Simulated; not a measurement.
# H_F (+1) in a 54-atom cell of LiF (Fm-3m), part 3 of 3

One charge state (+1) of a hydrogen on a lattice site in LiF (Fm-3m), run in a cell of 54 host atoms with 1 F taken out and 1 H put in.

Plane-wave PAW DFT, PBEsol and HSE06; relaxation and single points of a defect supercell at fixed charge in a uniform background.

So far. Step 4 (Single point): Under HSE06 at the zone centre alone, the highest filled state is spin down, spread over 26 of 54 atoms, and the lowest empty one, 5.53 eV above it, is spin down, spread over 2 of 54 atoms.

### 4. Single point (continued)

Level of this step: plane-wave PAW DFT, HSE06; single point of a supercell at fixed charge in a uniform background; PAW set soft_1.

Electrostatic potential energy in the ac plane at fractional y = 0.500, through the centre, with atoms of F and H within 0.45 Å of it. With pseudopotentials it is smooth inside the atoms' cores, unlike the true potential.

Values in eV, 13 rows by 16 columns, each cell a mean:
```
  7   6   4   7   7   7   7   4   6   7   7   7   3   5   7   7
  7  -7 -31 -15   6   7   0 -29 -21   4   7   6 -22 -30  -5   7
  7   3 -24 -34  -3   7   6 -18 -35 -11   7   7  -4 -31 -23   6
  7   7   6   0   5   7   7   7   1   4   7   7   7   5   3   7
  7   7   7   7   7   7   6   6   6   7   7   7   7   7   7   7
  7  -4 -22  -5   7   6   4  -4  -1   6   7   5 -18 -16   4   7
  7   0 -31 -34  -1   7   5 -10 -24   1   6   6 -17 -38 -18   7
  7   7   2  -9   3   7   6   5   2   3   6   7   6  -5  -5   7
  7   7   7   7   7   7   7   7   7   6   7   7   7   7   7   7
  7   0  -7   5   7   7   3 -11  -2   7   7   6  -9  -5   6   7
  7  -8 -36 -26   4   7   2 -31 -35  -5   7   6 -23 -38 -13   7
  7   6 -10 -22   1   7   7  -1 -18  -6   7   7   3 -16 -12   7
  7   7   7   7   7   7   7   7   7   7   7   7   7   7   7   7
```
Columns run along a (8.5 Å; values clipped at the 3rd and 97th percentile), rows up along c (8.5 Å). Atoms in or near the plane, at fractional coordinates: F at (0.17, 0.17), F at (0.17, 0.50), F at (0.17, 0.83), F at (0.50, 0.17), H at (0.50, 0.50), F at (0.50, 0.83), F at (0.83, 0.17), F at (0.83, 0.50), F at (0.83, 0.83).

### 5. Single point on the relaxed structure

The energy is taken again at one point at (¼, ¼, ¼), on the same structure.

The sampling is now one point at (¼, ¼, ¼).

Input file qp1_M1.hybq/input.yaml:

```yaml
crystal:
  checkpoint: "../qp1_M1.hrelax.run"
  host: checkpoint
total_charge: 1
basis:
  ecutwfc: 420
  xc_grid: 2
hamiltonian:
  xc: hse06
  pseudopotentials: { kind: paw, paw: { folder: soft_1 } }
kpoints:
  mp_grid: { grid: [1, 1, 1], shift: [0.25, 0.25, 0.25] }
magnetization:
  spin_polarized: true
  initial_magnetization: 1
  spin_locking: { lock_magnetization: hard }
scf:
  occupations: { method: fixed }
  max_iter: 80
output:
  forces: true
  charged_corrections:
    epsilon: 2.09
    static_epsilon: 9.46
    defect_position: [0.5, 0.5, 0.5]
  eigenvalues: true
checkpoint:
  read: "../qp1_M1.hrelax.run"
  write: "../qp1_M1.hybq.run"
  compress: false
  write_wavefunctions: false
  write_every: 100000
```

Started as:

```
$ dft run input.yaml --threads 4 --pin off --max-ram 14131MiB --backend cpu --events-out ev --progress --plain --runs-dir out
```

Numbers of over 12 decimals in the logs are rounded to 6 here.

Output:

```text
[...]
Warning: kpoints.mp_grid.shift: disabling space-group detection — at a shift other than 0 and half a step a hybrid functional's run that is held to the crystal's symmetry can end above its lowest state, and by default nothing tells of it, so the full k-mesh [...]
[...]
Crystal: 54 atoms, lattice volume = 434.138 Å³
Basis set: ecut = 420 eV, 8441 PW (Γ), exchange–correlation on 120×120×120 points (8 copies of the dense FFT grid, shifted against one another)
Bands: 186, of which v1, the nominal top of the filled ones, is band 132 counted from 1 (131 counted from 0)
Symmetry: 1 space group operations
k-points: 1
[...]
Frozen-core exchange: fock
[...]
SCF iter   5: F=-26643.250149 eV  HF=-26643.250149 eV  |F-HF|=1.95e-7  |Δ(HF+E_count)|=   6.47e-5  Δρ=4.32e-5 (↑3.42e-5 ↓4.32e-5)  dr2=5.63e-6  dr2_m=2.14e-6  M=1.000 μB ∫|m|=1.039 μB  ethr=5.80e-8  ⟨swp⟩=3.0  Hψ=852  notcnv=0
[...]
--- Forces (eV/Å), atoms counted from 1 ---
  atom   1  Li     0.00011221     0.00008439     0.00011935
  atom   2  F      0.00047251     0.00038627     0.00043038
  [... 23 atoms left out ...]
  atom  26  F      0.00088787     0.00094470    -0.00114388
  [... 1 atom left out ...]
  atom  28  H     -0.00001515     0.00006331     0.00005403
  atom  29  Li    -0.00150522    -0.00124354     0.00980497
  [... 2 atoms left out ...]
  atom  32  F      0.00003945    -0.00154520     0.00143007
  atom  33  Li    -0.00152688     0.00973399    -0.00111066
  [... 1 atom left out ...]
  atom  35  Li    -0.00989327     0.00132539     0.00132635
  [... 8 atoms left out ...]
  atom  44  F     -0.00148415     0.00020931     0.00154306
  atom  45  Li     0.00982258    -0.00115787    -0.00145272
  [... 1 atom left out ...]
  atom  47  Li     0.00162263    -0.00981888     0.00106985
  [... 3 atoms left out ...]
  atom  51  Li     0.00117032     0.00086273    -0.00991021
  [... 3 atoms left out ...]
  max |Σ_I F_I| component: 1.31e-5 eV/Å
[...]
E_corr1          = +1.314032  (monopole, q²α_M/2εL)
[...]
--- Band table (eV) ---
[...]
[key lines of the parts left out:]
Magnetization: 1.0000 μB (132.0000 up, 131.0000 down)
Free energy (F): -26643.252638 eV
Fermi energy:    -0.757501 (↑ -0.763883, ↓ -0.757501) eV
```

The job ended after 2.6 min (4 threads of Arm Neoverse V1, shared host; peak memory 1.9 GiB; 9.9 min of CPU time).

Under HSE06 at one point at (¼, ¼, ¼) the largest force component on this structure is 0.01 eV/Å. Filled and empty levels lie 5.54 eV apart.

The largest moments in the atoms' spheres: H28 0.72, F46 0.01, F26 0.01, F10 0.01, F22 0.01, F30 0.01 μB.

From the caveats of place-levels on the HSE06 run of this state at one point at (¼, ¼, ¼), each cut to its opening words:

- charge +1 (1 μB): how wide its charge is, is not read beside other atoms or cores, and a band state would take no correction
- charge +1 (1 μB): its alignment with the host at atomic sites is doubtful: the cell is too small to show whether the defect's potential has decayed: take a larger one
- charge +1 (1 μB): flagged: stability check not made

### 6. Results

```
charge                                                                 : +1
total moment                                                           : 1.00 μB, locked in the input
energy gained in the first finished relaxation of this state as set up : 1.28 eV, from the randomly displaced start
largest displacement from the ideal sites (HSE06)                      : 0.21 Å, counted against the far atoms
neighbours of H28 (HSE06)                                              : Li 2.22, Li 2.22, Li 2.22, Li 2.22, Li 2.22, Li 2.22 Å
correction by place-levels, image charge and alignment (HSE06)         : 0.17 eV
move of H28 off its site                                               : 0.00 Å
highest filled state at the first k-point                              : spin down, spread over 26 of 54 atoms
lowest empty state at the first k-point                                : 5.53 eV above it, spin down, spread over 2 of 54 atoms
largest moment in an atom's sphere                                     : 0.72 μB on H28, 0.0 Å from the centre
largest contact hyperfine coupling                                     : 1455 MHz (1H, H28)
largest moment in an atom's sphere                                     : 0.72 μB on H28, 0.0 Å from the centre
```

In words: At charge +1 the cell relaxes by 1.28 eV from its start (a figure that depends in part on that start) in its first finished relaxation; after the last one (HSE06) atoms stand up to 0.21 Å from the ideal sites; at the first k-point the highest filled state is spread over 26 of 54 atoms and the lowest empty one lies 5.53 eV above it. place-levels (HSE06) holds charge +1 at 1 μB, and puts (+1/0) at 3.33 eV above the valence top, with a gap of 11.55 eV. The energy fell by 1.283 eV from the randomly displaced start; against the sites as typed, Li33 ends farthest off, by 0.20 Å, once the mean shift is taken out. Under HSE06, from the first step to the last the energy fell by 0.004 eV, and the largest move was 0.013 Å (Li51). What this leaves open: one k-point off the zone centre stands for the whole zone; the images are only 8.5 Å apart.

[Logs are printed without paths, hosts, clocks, repeated set-up lines and the standing remarks that a program may print on its own settings, such as how far it seeks lower states.]

[Hosts, paths, dates, database ids (printed as entryN), source tags and the programs' standing remarks are cut or masked in the printed files.]

[A defect's name tells the site on which it was built; relaxed atoms can leave that site.]

[For some hosts the program warned that the k-mesh of the response run may be too coarse for force constants and the static dielectric constant; such warnings are not shown here.]
